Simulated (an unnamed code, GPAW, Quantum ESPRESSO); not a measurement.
# Angle-resolved view of monolayer T-ZrS2, part 6 of 9

Aim: the bands that angle-resolved photoemission would see on monolayer T-ZrS2, and the vacuum level.

unnamed code, Quantum ESPRESSO 7.5 and GPAW 26.7.0; DFT, PBEsol, plane-wave PAW, default files, scalar-relativistic (the session's first sound run).

So far. Step 4 (Bands by layer): The largest force component on a free atom is 0.050 eV/Å, a little over the usual target of 0.03 eV/Å.

## (9) Quantum ESPRESSO: bands

Level of this step: DFT, PBEsol, plane waves, ultrasoft GBRV pseudopotentials, scalar-relativistic (Quantum ESPRESSO).

The bands are solved at chosen points on the fixed potential, and their plane-wave coefficients give each state's share by layer.

bands.in

```
&control
  calculation = 'bands'
  prefix = 'pes'
  outdir = './tmp'
  pseudo_dir = './pp'
  verbosity = 'high'
/
&system
  ibrav = 0
  nat = 3
  ntyp = 2
  ecutwfc = 40.0
  ecutrho = 200.0
  occupations = 'smearing'
  nbnd = 20
  smearing = 'fd'
  degauss = 0.00147
/
&electrons
  conv_thr = 1.8e-08
  mixing_beta = 0.3
  electron_maxstep = 120
  mixing_mode = 'local-TF'
  diago_full_acc = .true.
/
ATOMIC_SPECIES
S 32.0600 s_pbesol_v1.4.uspp.F.UPF
Zr 91.2240 zr_pbesol_v1.uspp.F.UPF
CELL_PARAMETERS angstrom
 3.629999041 -0.000000000 0.000000000
 -1.814999520 3.143671385 0.000000000
 0.000000000 0.000000000 17.915640000
ATOMIC_POSITIONS crystal
S 0.333333333 0.666666667 0.580655587
Zr 0.000000000 0.000000000 0.500000000
S 0.666666667 0.333333333 0.419344413
K_POINTS crystal
48
 0.33333333 0.33333333 0.00000000 1
 0.31666667 0.31666667 0.00000000 1
 0.30000000 0.30000000 0.00000000 1
 0.28333333 0.28333333 0.00000000 1
 0.26666667 0.26666667 0.00000000 1
 0.25000000 0.25000000 0.00000000 1
 ! [... 40 more points ...]
 0.36666667 0.26666667 0.00000000 1
 0.35000000 0.30000000 0.00000000 1
```

The run is started by

```console
$ OMP_NUM_THREADS=1 mpirun -n 4 pw.x -nk 4 -in bands.in > bands.out
```

What it wrote:

```text
[banner, memory and clock lines left out]
Program PWSCF v.7.5 starts

          URL

     Atomic positions and unit cell read from directory:
     ./tmp/pes.save/

     Message from routine setup:
     using ibrav=0 with symmetry is DISCOURAGED, use correct ibrav instead

     G-vector sticks info

     bravais-lattice index     =            0
     lattice parameter (alat)  =       6.8597  a.u.
     unit-cell volume          =    1379.6616 (a.u.)^3
     number of atoms/cell      =            3
     number of atomic types    =            2
     number of electrons       =        24.00
     number of Kohn-Sham states=           20
     kinetic-energy cutoff     =      40.0000  Ry
     charge density cutoff     =     200.0000  Ry
     Exchange-correlation= SLA  PW   PSX  PSC
                           (   1   4  10   8   0   0   0)

     celldm(1)=   6.859704  celldm(2)=   0.000000  celldm(3)=   0.000000
     celldm(4)=   0.000000  celldm(5)=   0.000000  celldm(6)=   0.000000

     crystal axes: (cart. coord. in units of alat)
               a(1) = (   1.000000  -0.000000   0.000000 )
               a(2) = (  -0.500000   0.866025   0.000000 )
               a(3) = (   0.000000   0.000000   4.935439 )

     reciprocal axes: (cart. coord. in units 2 pi/alat)
               b(1) = (  1.000000  0.577350 -0.000000 )
               b(2) = (  0.000000  1.154701 -0.000000 )
               b(3) = ( -0.000000 -0.000000  0.202616 )

     PseudoPot. # 1 for S  read from file:
     ./pp/s_pbesol_v1.4.uspp.F.UPF
     Pseudo is Ultrasoft + core correction, Zval =  6.0
     Generated by new atomic code, or converted to UPF format
     Using radial grid of  907 points,  6 beta functions with:
                l(1) =   0
                l(2) =   0
                l(3) =   1
                l(4) =   1
                l(5) =   2
                l(6) =   2
     Q(r) pseudized with  8 coefficients,  rinner =    1.300   1.300   1.300
                                                       1.300   1.300

     PseudoPot. # 2 for Zr read from file:
     ./pp/zr_pbesol_v1.uspp.F.UPF
     Pseudo is Ultrasoft + core correction, Zval = 12.0
     Generated by new atomic code, or converted to UPF format
     Using radial grid of  887 points,  6 beta functions with:
                l(1) =   0
                l(2) =   0
                l(3) =   1
                l(4) =   1
                l(5) =   2
                l(6) =   2
     Q(r) pseudized with  6 coefficients,  rinner =    1.200   1.200   1.200
                                                       1.200   1.200

     atomic species   valence    mass     pseudopotential
     S                 6.00    32.06000     S ( 1.00)
     Zr               12.00    91.22400     Zr( 1.00)

     12 Sym. Ops., with inversion, found

                                    s                        frac. trans.

      isym =  1     identity

 cryst.   s( 1) = (     1          0          0      )
                  (     0          1          0      )
                  (     0          0          1      )

 cart.    s( 1) = (  1.0000000 -0.0000000  0.0000000 )
                  (  0.0000000  1.0000000  0.0000000 )
                  (  0.0000000  0.0000000  1.0000000 )

      isym =  2     180 deg rotation - cart. axis [1,0,0]

 cryst.   s( 2) = (     1          0          0      )
                  (    -1         -1          0      )
                  (     0          0         -1      )

 cart.    s( 2) = (  1.0000000 -0.0000000  0.0000000 )
                  (  0.0000000 -1.0000000  0.0000000 )
                  (  0.0000000  0.0000000 -1.0000000 )

      isym =  3     120 deg rotation - cryst. axis [0,0,1]

 cryst.   s( 3) = (     0          1          0      )
                  (    -1         -1          0      )
                  (     0          0          1      )

 cart.    s( 3) = ( -0.5000000 -0.8660254  0.0000000 )
                  (  0.8660254 -0.5000000  0.0000000 )
                  (  0.0000000  0.0000000  1.0000000 )

      isym =  4     120 deg rotation - cryst. axis [0,0,-1]

 cryst.   s( 4) = (    -1         -1          0      )
                  (     1          0          0      )
                  (     0          0          1      )

 cart.    s( 4) = ( -0.5000000  0.8660254  0.0000000 )
                  ( -0.8660254 -0.5000000  0.0000000 )
                  (  0.0000000  0.0000000  1.0000000 )

      isym =  5     180 deg rotation - cryst. axis [0,1,0]

 cryst.   s( 5) = (    -1         -1          0      )
[...]
cart.    s( 5) = ( -0.5000000 -0.8660254  0.0000000 )
[...]
isym =  6     180 deg rotation - cryst. axis [1,1,0]

 cryst.   s( 6) = (     0          1          0      )
[...]
cart.    s( 6) = ( -0.5000000  0.8660254  0.0000000 )
[...]
isym =  7     inversion

 cryst.   s( 7) = (    -1          0          0      )
[...]
cart.    s( 7) = ( -1.0000000  0.0000000  0.0000000 )
[...]
isym =  8     inv. 180 deg rotation - cart. axis [1,0,0]

 cryst.   s( 8) = (    -1          0          0      )
[...]
cart.    s( 8) = ( -1.0000000  0.0000000  0.0000000 )
[...]
isym =  9     inv. 120 deg rotation - cryst. axis [0,0,1]

 cryst.   s( 9) = (     0         -1          0      )
[...]
cart.    s( 9) = (  0.5000000  0.8660254  0.0000000 )
[...]
isym = 10     inv. 120 deg rotation - cryst. axis [0,0,-1]

 cryst.   s(10) = (     1          1          0      )
[...]
cart.    s(10) = (  0.5000000 -0.8660254  0.0000000 )
[...]
isym = 11     inv. 180 deg rotation - cryst. axis [0,1,0]

 cryst.   s(11) = (     1          1          0      )
                  (     0         -1          0      )
                  (     0          0          1      )

 cart.    s(11) = (  0.5000000  0.8660254  0.0000000 )
                  (  0.8660254 -0.5000000  0.0000000 )
                  (  0.0000000  0.0000000  1.0000000 )

      isym = 12     inv. 180 deg rotation - cryst. axis [1,1,0]

 cryst.   s(12) = (     0         -1          0      )
                  (    -1          0          0      )
                  (     0          0          1      )

 cart.    s(12) = (  0.5000000 -0.8660254  0.0000000 )
                  ( -0.8660254 -0.5000000  0.0000000 )
                  (  0.0000000  0.0000000  1.0000000 )

   Cartesian axes

     site n.     atom                  positions (alat units)
         1        S      tau(   1) = (  -0.0000000   0.5773503   2.8657904  )
[...]
k(    7) = (   0.2333333   0.4041452   0.0000000), wk =   0.0416667
        k(    8) = (   0.2166667   0.3752777   0.0000000), wk =   0.0416667
        k(    9) = (   0.2000000   0.3464102   0.0000000), wk =   0.0416667
        k(   10) = (   0.1833333   0.3175426   0.0000000), wk =   0.0416667
        k(   11) = (   0.1666667   0.2886751   0.0000000), wk =   0.0416667
        k(   12) = (   0.1500000   0.2598076   0.0000000), wk =   0.0416667
        k(   13) = (   0.1333333   0.2309401   0.0000000), wk =   0.0416667
        k(   14) = (   0.1166667   0.2020726   0.0000000), wk =   0.0416667
        k(   15) = (   0.1000000   0.1732051   0.0000000), wk =   0.0416667
        k(   16) = (   0.0833333   0.1443376   0.0000000), wk =   0.0416667
[...]
cryst. coord.
[...]
k(   41) = (   0.4666667   0.0666667   0.0000000), wk =   0.0416667
        k(   42) = (   0.4500000   0.1000000   0.0000000), wk =   0.0416667
        k(   43) = (   0.4333333   0.1333333   0.0000000), wk =   0.0416667
        k(   44) = (   0.4166667   0.1666667   0.0000000), wk =   0.0416667
        k(   45) = (   0.4000000   0.2000000   0.0000000), wk =   0.0416667
        k(   46) = (   0.3833333   0.2333333   0.0000000), wk =   0.0416667
        k(   47) = (   0.3666667   0.2666667   0.0000000), wk =   0.0416667
        k(   48) = (   0.3500000   0.3000000   0.0000000), wk =   0.0416667

     Dense  grid:    65961 G-vectors     FFT dimensions: (  32,  32, 160)

     Smooth grid:    47111 G-vectors     FFT dimensions: (  27,  27, 144)

     The potential is recalculated from file :
     ./tmp/pes.save/charge-density

     negative rho (up, down):  6.305E-02 0.000E+00
     Starting wfcs are   21 randomized atomic wfcs

     Band Structure Calculation
     Davidson diagonalization with overlap

     Computing kpt #:     1  of    12 on this pool

     Computing kpt #:     2  of    12 on this pool

     Computing kpt #:     3  of    12 on this pool

     Computing kpt #:     4  of    12 on this pool

     Computing kpt #:     5  of    12 on this pool

     Computing kpt #:     6  of    12 on this pool

     Computing kpt #:     7  of    12 on this pool

     Computing kpt #:     8  of    12 on this pool

     Computing kpt #:     9  of    12 on this pool

     Computing kpt #:    10  of    12 on this pool

     Computing kpt #:    11  of    12 on this pool

     Computing kpt #:    12  of    12 on this pool

     ethr =  7.50E-11,  avg # of iterations = 62.7

     End of band structure calculation

          k = 0.3333 0.5774 0.0000 (  5889 PWs)   bands (ev):

   -50.6191 -28.8000 -28.8000 -28.6883 -13.2314 -13.2314  -5.3178  -5.3178
    -5.1584  -3.8342  -3.8342  -3.5727   0.4423   1.2383   1.2383   3.4709
     3.4709   6.6787   7.0937   7.1595

          k = 0.3167 0.5485 0.0000 (  5887 PWs)   bands (ev):

   -50.6192 -28.8145 -28.7839 -28.6886 -13.2611 -13.2072  -5.4159  -5.3148
    -5.0403  -3.8829  -3.8282  -3.5328   0.4270   1.1617   1.3258   3.2992
     3.6623   6.6653   6.8755   7.0250

          k = 0.3000 0.5196 0.0000 (  5897 PWs)   bands (ev):

   -50.6195 -28.8258 -28.7675 -28.6894 -13.2880 -13.1979  -5.5285  -5.3046
    -4.8721  -3.9588  -3.8453  -3.4448   0.3968   1.0777   1.4241   3.1509
     3.8615   6.6234   6.6410   6.8517

          k = 0.2833 0.4907 0.0000 (  5887 PWs)   bands (ev):

   -50.6201 -28.8334 -28.7512 -28.6909 -13.3112 -13.2061  -5.6028  -5.2922
    -4.7091  -4.0254  -3.8871  -3.3358   0.3642   0.9892   1.5123   3.0319
     4.0412   6.4284   6.5273   6.7173

          k = 0.2667 0.4619 0.0000 (  5923 PWs)   bands (ev):

   -50.6209 -28.8368 -28.7352 -28.6929 -13.3301 -13.2332  -5.6327  -5.2832
    -4.5628  -4.0654  -3.9509  -3.2145   0.3310   0.8983   1.5831   2.9400
     4.1664   6.2572   6.3776   6.6524

          k = 0.2500 0.4330 0.0000 (  5925 PWs)   bands (ev):

   -50.6219 -28.8358 -28.7202 -28.6950 -13.3442 -13.2793  -5.6171  -5.2817
    -4.4469  -4.0694  -4.0255  -3.0850   0.2942   0.8067   1.6398   2.8639
     4.1996   6.1451   6.2184   6.6214

          k = 0.2333 0.4041 0.0000 (  5911 PWs)   bands (ev):

   -50.6233 -28.8304 -28.7089 -28.6948 -13.3535 -13.3437  -5.5575  -5.2888
    -4.3917  -4.0807  -4.0332  -2.9507   0.2526   0.7160   1.6879   2.7918
     4.1223   6.0437   6.0828   6.6180

          k = 0.2167 0.3753 0.0000 (  5913 PWs)   bands (ev):

   -50.6248 -28.8205 -28.7081 -28.6855 -13.4243 -13.3578  -5.4578  -5.3010
    -4.4334  -4.0768  -3.9581  -2.8159   0.2087   0.6279   1.7258   2.7216
     3.9506   5.8379   6.0187   6.6117

          k = 0.2000 0.3464 0.0000 (  5911 PWs)   bands (ev):

[...]
3.7207   5.6084   5.9005   6.4853

          k = 0.1833 0.3175 0.0000 (  5917 PWs)   bands (ev):

[...]
3.4671   5.3714   5.7242   6.2832

          k = 0.1667 0.2887 0.0000 (  5893 PWs)   bands (ev):

[...]
3.2175   5.1382   5.5162   6.0609

          k = 0.1500 0.2598 0.0000 (  5883 PWs)   bands (ev):

[...]
2.9952   4.9148   5.2999   5.8343

          k = 0.1333 0.2309 0.0000 (  5871 PWs)   bands (ev):

[...]
2.8343   4.7032   5.0890   5.6086

          k = 0.1167 0.2021 0.0000 (  5859 PWs)   bands (ev):

[...]
2.9377   4.5035   4.8903   5.3865

          k = 0.1000 0.1732 0.0000 (  5845 PWs)   bands (ev):

[...]
3.0425   4.3143   4.7074   5.1723

          k = 0.0833 0.1443 0.0000 (  5845 PWs)   bands (ev):

[...]
3.1408   4.1345   4.5422   4.9739

[...]
k = 0.4667 0.3464 0.0000 (  5902 PWs)   bands (ev):

[...]
4.5575   4.5758   5.3811   6.7111

          k = 0.4500 0.3753 0.0000 (  5893 PWs)   bands (ev):

[...]
4.5168   4.7979   5.5374   6.9073

          k = 0.4333 0.4041 0.0000 (  5901 PWs)   bands (ev):

[...]
4.4314   5.0753   5.7426   7.1423

          k = 0.4167 0.4330 0.0000 (  5899 PWs)   bands (ev):

[...]
4.3189   5.3820   5.9805   7.1611

          k = 0.4000 0.4619 0.0000 (  5883 PWs)   bands (ev):

   -50.6202 -28.8566 -28.7255 -28.6912 -13.4125 -13.1057  -5.9117  -5.1985
    -4.3726  -4.0597  -3.9138  -3.2855   0.0233   1.3917   1.4101   3.1385
     4.1805   5.7121   6.2262   7.1258

          k = 0.3833 0.4907 0.0000 (  5901 PWs)   bands (ev):

   -50.6198 -28.8441 -28.7449 -28.6901 -13.3617 -13.1359  -5.7623  -5.2505
    -4.5823  -3.9871  -3.9216  -3.3608   0.1944   1.2871   1.3889   3.1351
     4.0194   6.0596   6.4431   7.1291

          k = 0.3667 0.5196 0.0000 (  5891 PWs)   bands (ev):

   -50.6194 -28.8304 -28.7643 -28.6892 -13.3122 -13.1677  -5.6007  -5.2875
    -4.8131  -3.9160  -3.8920  -3.4481   0.3323   1.2129   1.3545   3.1930
     3.8416   6.4180   6.5911   7.1703

          k = 0.3500 0.5485 0.0000 (  5899 PWs)   bands (ev):

   -50.6192 -28.8156 -28.7830 -28.6885 -13.2676 -13.1999  -5.4345  -5.3095
    -5.0264  -3.8582  -3.8546  -3.5320   0.4173   1.1934   1.3038   3.3087
     3.6554   6.6611   6.7789   7.2039

     XML data file, pseudopotentials, collected wavefunctions

```

A(k,E), total over k along the path and E. Zero: valence-band maximum.

Values in eV⁻¹, 12 rows by 16 columns, each cell a mean:
```
0.1 0.8 0.9 1.2 1.6 0.9 0.1 0.5 0.9 1.0 0.3 0.1 0.1 0.1 0.1 0.1
1.8 1.2 1.0 1.0 1.0 0.2 0.1 0.1 0.5 1.1 1.8 1.8 1.9 1.9 1.8 1.9
1.0 1.6 1.8 1.8 1.8 1.6 1.1 1.3 1.5 0.8 0.1 0.1 0.0 0.1 0.6 0.9
0.0 0.1 0.1 0.1 0.2 1.2 1.7 1.5 0.9 0.9 0.9 0.9 0.8 1.0 0.4 0.0
0.0 0.0 0.0 0.1 0.1 0.2 1.6 0.7 0.1 0.1 0.1 0.1 0.1 0.0 0.0 0.0
0.1 0.4 1.1 1.0 1.7 2.8 1.4 2.3 2.3 1.8 1.9 1.6 1.1 0.5 0.1 0.1
2.7 2.4 1.7 1.8 1.1 0.1 0.1 0.1 0.6 0.6 0.2 0.6 1.0 1.8 2.6 2.7
1.1 1.3 1.5 1.7 1.6 1.8 2.1 1.8 1.8 2.3 2.7 2.7 2.9 2.5 1.6 1.1
1.9 1.9 1.6 1.1 1.2 1.0 0.9 1.0 1.1 1.2 1.0 0.7 0.1 0.4 1.5 1.8
0.0 0.0 0.0 0.0 0.0 0.0 0.0 0.0 0.0 0.0 0.0 0.4 0.9 0.7 0.1 0.0
0.0 0.0 0.0 0.0 0.0 0.0 0.0 0.0 0.0 0.0 0.0 0.0 0.0 0.0 0.0 0.0
0.0 0.0 0.0 0.0 0.0 0.0 0.0 0.0 0.0 0.0 0.0 0.0 0.0 0.0 0.0 0.0
```
Columns: k along the path (Å⁻¹) from 0 to 2.73; rows upwards: E (eV) from -7.26 to 4.91.

Peaks of A(k,E) at the labelled points: for each region the eleven nearest the zero at most, each over 6 % of that point's highest, and the highest may be left out; weight and spread sum the levels within three half widths or 0.3 eV, so near peaks share levels. Peaks of the spectral function, the first 40 of 62 rows:

```
point  weight on  E (eV)  A (1/eV)  weight near the peak  rms spread of levels (eV)
    K      total   -3.38     12.93                     3                      0.075
    K      total   -3.22     7.489                     3                      0.075
    K      total   -1.88     12.68                     3                      0.123
    K      total   -1.62     6.707                     3                      0.123
    K      total    2.38     6.245                     1                          0
    K      total    3.18     12.67                     2                          0
    K        top   -3.38     3.454                 0.839                      0.077
    K        top   -3.22     2.254                 0.839                      0.077
    K        top   -1.88     3.441                 0.914                      0.129
    K        top   -1.62     2.469                 0.914                      0.129
    K        top    2.38     0.556                 0.089                          0
    K        top    3.18     1.699                 0.268                          0
    K     middle   -3.38     2.307                 0.492                      0.071
    K     middle   -3.22     1.048                 0.492                      0.071
    K     middle   -1.88     3.491                 0.611                      0.073
    K     middle   -1.64     0.449                 0.611                      0.073
    K     middle    2.38     3.192                 0.511                          0
    K     middle    3.18     6.629                 1.047                          0
    Γ      total    -3.9     6.157                     1                          0
    Γ      total    -2.7     12.57                     2                          0
    Γ      total   -0.92     6.421                     1                          0
    Γ      total       0     12.77                     2                          0
    Γ      total    1.62     12.54                     2                          0
    Γ      total    2.58     6.187                     1                          0
    Γ        top    -3.9     1.523                 0.247                          0
    Γ        top    -2.7     2.833                 0.451                          0
    Γ        top   -0.92     1.935                 0.301                          0
    Γ        top       0     5.045                 0.791                          0
    Γ        top    1.62     1.317                 0.209                          0
    Γ        top    2.58     1.694                 0.275                          0
    Γ     middle    -3.9     2.501                 0.407                          0
    Γ     middle    -2.7     4.542                 0.723                          0
    Γ     middle   -0.92     1.294                 0.202                          0
    Γ     middle       0     0.827                 0.128                          0
    Γ     middle    1.62     7.148                 1.143                          0
    Γ     middle    2.58     1.478                 0.237                          0
    M      total   -4.42      6.38                     1                          0
    M      total   -2.84     6.532                     1                          0
    M      total   -2.48     7.302                     2                      0.064
    M      total   -2.36     7.306                     2                      0.064
```

Levels are drawn here with a half width of 0.05 eV, so heights of A(k,E) don't compare between steps with other widths.

[end of part 6 of 9]

[Logs are printed without paths, hosts, clocks, repeated set-up lines and the standing remarks that a program may print on its own settings, such as how far it seeks lower states.]

[Hosts, paths, dates, database ids (printed as entryN), source tags and the programs' standing remarks are cut or masked in the printed files.]

[Maps of the electrostatic potential energy from the unnamed code leave out the sawtooth potential of an applied field or a dipole correction, so their vacuum need not be flat; work functions include it.]
